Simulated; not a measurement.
# Bi2S3 (Bismuthinite): a band-gap study from PBE to G0W0 at the band limit, part 3 of 3

The study climbs from cheap functionals to G0W0 on Bi2S3 (Bismuthinite) and then asks what each convergence step is worth.

Density functionals, hybrids, G0W0, plane waves, PAW. Known limits of the many-body steps: not at the basis limit; no spin-orbit coupling; coarse k mesh.

So far. Step 12 (G0W0, 2×4×2 mesh, 1513 empty bands, screening to 120 eV): Against the run with 2×4×2 mesh, 703 empty bands, screening to 72 eV, the gap moves by +0.04 eV.

The database entry behind the starting cell differs from later determinations by our own check (about 0.4 % long), so it need not match the best structure at ambient conditions.

In doubt: masses and optical values from hybrid runs of this build are listed as unsure (step 13), which bears on the screening that GW takes from such a start.

## (13) G0W0@HSE06, 2×4×2 mesh, 703 empty bands, screening to 72 eV

The same correction from a different start measures what one shot leaves open. Bands and cutoff differ from the step before, so it is read against an earlier run that matches them.

This step: G0W0 on HSE06, plane waves, PAW.

Input file input.yaml:

```yaml
crystal:
  lattice:
    - [11.345, 0.0, 0.0]
    - [0.0, 3.994, 0.0]
    - [0.0, 0.0, 11.193]
  atoms:
    - { symbol: Bi, position: [0.4835, 0.25, 0.3257] }
    - { symbol: Bi, position: [0.0165, 0.75, 0.8257] }
    - { symbol: Bi, position: [0.9835, 0.25, 0.1743] }
    - { symbol: Bi, position: [0.5165, 0.75, 0.6743] }
    - { symbol: Bi, position: [0.3407, 0.75, 0.0339] }
    - { symbol: Bi, position: [0.1593, 0.25, 0.5339] }
    - { symbol: Bi, position: [0.8407, 0.75, 0.4661] }
    - { symbol: Bi, position: [0.6593, 0.25, 0.9661] }
    - { symbol: S, position: [0.2835, 0.25, 0.1943] }
    - { symbol: S, position: [0.2165, 0.75, 0.6943] }
    - { symbol: S, position: [0.7835, 0.25, 0.3057] }
    - { symbol: S, position: [0.7165, 0.75, 0.8057] }
    - { symbol: S, position: [0.5495, 0.75, 0.1286] }
    - { symbol: S, position: [0.9505, 0.25, 0.6286] }
    - { symbol: S, position: [0.0495, 0.75, 0.3714] }
    - { symbol: S, position: [0.4505, 0.25, 0.8714] }
    - { symbol: S, position: [0.3767, 0.75, 0.4414] }
    - { symbol: S, position: [0.1233, 0.25, 0.9414] }
    - { symbol: S, position: [0.8767, 0.75, 0.0586] }
    - { symbol: S, position: [0.6233, 0.25, 0.5586] }
kpoints:
  mp_grid: { grid: [2, 4, 2] }
hamiltonian:
  xc: hse06
scf:
  occupations: { method: fixed }
gw:
  n_empty_bands: 703
  ecut_chi: 72
  qp_bands: [v2, c2]
  qp_kpoints: band_edges
  screening: { model: contour_deformation }
```

Command:

```sh
dft run input.yaml --threads 32 --pin off --max-ram 129024MiB --backend cuda --events-out ev --progress --plain --runs-dir out --devices 1 --max-vram 157GiB  # rebuilt from the run's record
```

Numbers of over 12 decimals in the logs are rounded to 6 here.

Log:

```text
GPUs: using 1 of 1 available (devices: 1).
[...]
Crystal: 20 atoms, lattice volume = 507.176 Å³
Basis set: ecut = 420 eV, 9929 PW (Γ)
Bands: 116, of which v1, the nominal top of the filled ones, is band 96 counted from 1 (95 counted from 0)
Symmetry: 8 space group operations
[...]
k-points: 12 of 16
[...]
1    96      6.9749   -17.7210     1.9009   -16.0462  0.7654     7.2003     7.2010  root
     1    97      9.2984    -9.3331    -3.1233   -12.6397  0.8026     9.4820     9.4817  root
     1    98      9.2984    -9.3331    -3.1233   -12.6397  0.8026     9.4820     9.4817  root
[...]
11    95      6.4128   -17.4771     2.0116   -15.6731  0.7626     6.6198     6.6204  root
    11    96      6.4128   -17.4771     2.0116   -15.6731  0.7626     6.6198     6.6204  root
    11    97     10.0523    -9.2843    -3.2479   -12.7241  0.7976    10.2446    10.2442  root
    11    98     10.0523    -9.2843    -3.2479   -12.7241  0.7976    10.2446    10.2442  root
```

The job ended after 1.7 min (1 × NVIDIA GB200 with 32 threads of Arm Neoverse V2, shared host; peak memory 5.6 GiB; 6.2 min of CPU time).

Numbers from this step:

| Item | Value |
| --- | --- |
| bands summed | 799 |
| RPA ε∞ on this mesh (eigenvalues) | 7.718, 9.995, 10.01 |
| plane waves in the screening matrix | 717 |
| G0W0 gap on the mesh | 1.979 eV |
| k of the valence top | -0.5, 0, 0 |
| k of the conduction bottom | 0, 0, 0 |
| starting gap on the mesh | 2.042 eV |
| least direct G0W0 gap on the computed points | 2.034 eV |

Against the run with 2×4×2 mesh, 703 empty bands, screening to 72 eV on PBE, the gap moves by +0.26 eV, while the start moved by +0.62 eV.

## (14) G0W0@PBE, 2×4×2 mesh, 703 empty bands, screening to 72 eV, plasmon pole

A plasmon pole stands in for the full frequency dependence of the screening; this run shows what that costs in accuracy.

This step: G0W0 on PBE, plane waves, PAW.

Edit input.yaml of step 13 so:

```diff
@@ -29,3 +29,3 @@
 hamiltonian:
-  xc: hse06
+  xc: pbe
 scf:
@@ -37,2 +37,2 @@
   qp_kpoints: band_edges
-  screening: { model: contour_deformation }
+  screening: { model: godby_needs }
```

Log:

```text
GPUs: using 1 of 1 available (devices: 1).
[...]
GPU FFT provider: cuFFT
GPU libraries: cuBLAS 13.8.1, cuFFT 12.4.0, cuSOLVER 12.3.2
[...]
Crystal: 20 atoms, lattice volume = 507.176 Å³
Basis set: ecut = 420 eV, 9929 PW (Γ)
Bands: 116, of which v1, the nominal top of the filled ones, is band 96 counted from 1 (95 counted from 0)
Symmetry: 8 space group operations
[...]
k-points: 12 of 16
[...]
1    98      9.1509    -9.7394    -3.0837   -13.0422  0.8001     9.3702     9.3699  root
[...]
11    95      6.9712   -17.4169     2.1819   -15.0780  0.7657     6.8141     6.8143  root
    11    96      6.9712   -17.4169     2.1819   -15.0780  0.7657     6.8141     6.8143  root
    11    97      9.8501    -9.6453    -3.2563   -13.1876  0.7958    10.1365    10.1361  root
    11    98      9.8501    -9.6453    -3.2563   -13.1876  0.7958    10.1365    10.1361  root
[key lines of the parts left out:]
SCF converged after 8 iterations
Free energy (F): -110004.241564 eV
Fermi energy:    7.561374 eV
```

It took 27 s on 1 × NVIDIA GB200 with 32 threads; peak memory 4.2 GiB.

This step gave:

| Item | Value |
| --- | --- |
| bands summed | 799 |
| plasmon-pole fit frequency | 22.85 eV |
| RPA ε∞ on this mesh (eigenvalues) | 10.13, 13.37, 13.51 |
| plane waves in the screening matrix | 717 |
| G0W0 gap on the mesh | 1.700 eV |
| k of the valence top | -0.5, 0, 0 |
| k of the conduction bottom | 0, 0, 0 |
| starting gap on the mesh | 1.424 eV |
| least direct G0W0 gap on the computed points | 1.755 eV |

Against the run with 2×4×2 mesh, 703 empty bands, screening to 72 eV, the gap moves by −0.02 eV.

## (15) G0W0@PBE, 2×4×2 mesh, 703 empty bands, screening to 72 eV, hard PAW files

Other atomic data (hard PAW) test the pseudisation: the cutoff goes from 420 to 510 eV and the valence electrons from 192 to 256, which opens shells that were frozen.

Edit input.yaml of step 14 so:

```diff
@@ -30,2 +30,3 @@
   xc: pbe
+  pseudopotentials: { kind: paw, source: dft }
 scf:
@@ -37,2 +38,2 @@
   qp_kpoints: band_edges
-  screening: { model: godby_needs }
+  screening: { model: contour_deformation }
```

Log:

```text
GPUs: using 1 of 1 available (devices: 1).
[...]
GPU FFT provider: cuFFT
GPU libraries: cuBLAS 13.8.1, cuFFT 12.4.0, cuSOLVER 12.3.2
[...]
Crystal: 20 atoms, lattice volume = 507.176 Å³
Basis set: ecut = 510 eV, 13299 PW (Γ)
Bands: 154, of which v1, the nominal top of the filled ones, is band 128 counted from 1 (127 counted from 0)
Symmetry: 8 space group operations
[...]
k-points: 12 of 16
[...]
1   130      9.9439    -9.7314    -3.0734   -13.0339  0.7779    10.1737    10.1731  root
[...]
11   127      7.7612   -17.4154     2.1900   -15.0740  0.7311     7.6095     7.6099  root
    11   128      7.7612   -17.4154     2.1900   -15.0740  0.7311     7.6095     7.6099  root
    11   129     10.6427    -9.6378    -3.2641   -13.1792  0.7725    10.9211    10.9200  root
    11   130     10.6427    -9.6378    -3.2641   -13.1792  0.7725    10.9211    10.9200  root
[key lines of the parts left out:]
SCF converged after 10 iterations
Free energy (F): -139419.065629 eV
Fermi energy:    8.350873 eV
```

The job ended after 39 s (1 × NVIDIA GB200 with 32 threads; peak memory 5.4 GiB).

Numbers from this step:

```yaml
bands_summed: 831
rpa_eps_infinity_on_this_mesh_eigenvalues: 10.11, 13.35, 13.48
plane_waves_in_the_screening_matrix: 717
g0w0_gap_on_the_mesh: 1.720 eV
k_of_the_valence_top: -0.5, 0, 0
k_of_the_conduction_bottom: 0, 0, 0
starting_gap_on_the_mesh: 1.428 eV
least_direct_g0w0_gap_on_the_computed_points: 1.779 eV
```

Against the run with 2×4×2 mesh, 703 empty bands, screening to 72 eV, the gap moves by −0.003 eV.

## (16) G0W0@LDA, 2×4×2 mesh, 703 empty bands, screening to 72 eV

This step: G0W0 on LDA, plane waves, PAW.

Edit input.yaml of step 15 so:

```diff
@@ -29,4 +29,3 @@
 hamiltonian:
-  xc: pbe
-  pseudopotentials: { kind: paw, source: dft }
+  xc: lda
 scf:
```

Log:

```text
GPUs: using 1 of 1 available (devices: 1).
[...]
GPU FFT provider: cuFFT
GPU libraries: cuBLAS 13.8.1, cuFFT 12.4.0, cuSOLVER 12.3.2
[...]
Crystal: 20 atoms, lattice volume = 507.176 Å³
Basis set: ecut = 420 eV, 9929 PW (Γ)
Bands: 116, of which v1, the nominal top of the filled ones, is band 96 counted from 1 (95 counted from 0)
Symmetry: 8 space group operations
[...]
k-points: 12 of 16
[...]
1    98      8.7392    -9.9168    -3.0899   -13.5160  0.7745     9.2519     9.2485  root
[...]
11    95      6.6970   -17.3424     2.0967   -15.2434  0.7276     6.6946     6.6946  root
    11    96      6.6970   -17.3424     2.0967   -15.2434  0.7276     6.6946     6.6946  root
    11    97      9.4473    -9.7422    -3.3178   -13.5984  0.7694     9.9904     9.9858  root
    11    98      9.4473    -9.7422    -3.3178   -13.5984  0.7694     9.9904     9.9858  root
[key lines of the parts left out:]
SCF converged after 8 iterations
Free energy (F): -107128.606128 eV
Fermi energy:    7.284819 eV
```

Wall time 28 s (1 × NVIDIA GB200 with 32 threads); peak memory 4.3 GiB.

Numbers from this step:

```
bands summed                                 : 799
RPA ε∞ on this mesh (eigenvalues)            : 11.10, 14.65, 14.86
plane waves in the screening matrix          : 717
G0W0 gap on the mesh                         : 1.721 eV
k of the valence top                         : -0.5, 0, 0
k of the conduction bottom                   : 0, 0, 0
starting gap on the mesh                     : 1.285 eV
least direct G0W0 gap on the computed points : 1.772 eV
```

Against the run with 2×4×2 mesh, 703 empty bands, screening to 72 eV on HSE06, the gap moves by −0.26 eV, while the start moved by −0.76 eV.

## (17) The ladder

Times are wall times on 1 × NVIDIA GB200 with 32 threads of Arm Neoverse V2, shared host, good to a factor of about two. G0W0 rows are gaps on the mesh, lowered by the amount that the mesh misses the start's edges, a rough step that assumes the same correction there.

```tsv
level	gap (eV)	least direct gap (eV)	time
PBE	1.39	1.43	3.5 s
LDA	1.25	1.28	1.9 s
PBEsol	1.31	1.34	1.9 s
PBE+SOC	0.95	0.99	4.8 s
HSE06	2.01	2.04	22 s
PBE0	2.63	2.65	21 s
DDH-PBE0	1.75	1.78	29 s
G0W0@PBE (248 empty bands)	1.64	-	14 s
G0W0@PBE (703 empty bands)	1.69	-	27 s
G0W0@PBE (1513 empty bands)	1.73	-	74 s
G0W0@HSE06 (703 empty bands)	1.95	-	1.7 min
G0W0@PBE (703 empty bands, plasmon pole)	1.67	-	27 s
G0W0@PBE (703 empty bands, hard PAW)	1.69	-	39 s
G0W0@LDA (703 empty bands)	1.69	-	28 s
```

## (18) Adding up the best estimate

```tsv
term	eV	running total (eV)
G0W0 on the mesh, top rung	1.766	1.766
to the limit, by a line in one over the bands through the two top rungs	+0.042	1.808
band edges off the mesh	−0.033	1.775
spin-orbit change, from PBE	−0.437	1.338
```

Changes that are not added in, each against a run with equal bands and cutoff:

```tsv
change	eV
start HSE06	+0.26
plasmon pole in place of full frequency	−0.02
hard PAW files	−0.003
start LDA	−0.002
```

## (19) Summary of results

```json
{
 "PBE gap": "1.39 eV, indirect (only 35 meV under the direct gap)",
 "HSE06": "2.01 eV",
 "PBE0": "2.63 eV",
 "DDH-PBE0": "1.75 eV",
 "G0W0, top rung on the mesh": "1.77 eV",
 "best estimate, G0W0@PBE with spin-orbit change": "1.34 eV",
 "GW settings of the top rung": "2×4×2 mesh, 1513 empty bands, screening to 120 eV",
 "known limits": "one-shot GW, static lattice; one k mesh, untested; coarse k mesh"
}
```

In words: The best estimate for G0W0@PBE is 1.34 eV, indirect (only 32 meV under the direct gap) by PBE+SOC, against 0.95 eV at the start (both with spin-orbit coupling). The pair of rungs below gives a limit −0.05 eV away. The term for edges off the mesh assumes that the correction there equals that on the mesh, which is rough. Of the changes left open the largest, +0.26 eV, comes from starting at HSE06. Among the functionals DDH-PBE0 comes nearest: −0.02 eV from the estimate without its spin-orbit term (1.77 eV). That ranking leans on the start chosen for G0W0. The RPA ε∞ on the GW mesh averages 12.3 against 13.1 from perturbation theory, which takes a denser mesh of its own and holds the xc response as well. All runs took 6.9 min, 75 % of it in G0W0. The 2×4×2 mesh is coarse for this cell (its supercell is 16 Å along the shortest edge). The RPA ε∞ on it, from the PBE start, is 10.10, 13.30 and 13.44; such meshes misread the long-range screening, most where the gap is narrow.

[Paths, hosts, dates, memory and timing lines, banners, echoed tables and standing remarks are left out of the program output.]

[Logs are printed without paths, hosts, clocks, repeated set-up lines and the standing remarks that a program may print on its own settings, such as how far it seeks lower states.]

[Runs of the session that timed out or met a known fault of the program may be left out.]

[Cells called generated may have been cut or substituted from an entry of the Crystallography Open Database or the Materials Project.]

[Hosts, paths, dates, database ids (printed as entryN), source tags and the programs' standing remarks are cut or masked in the printed files.]
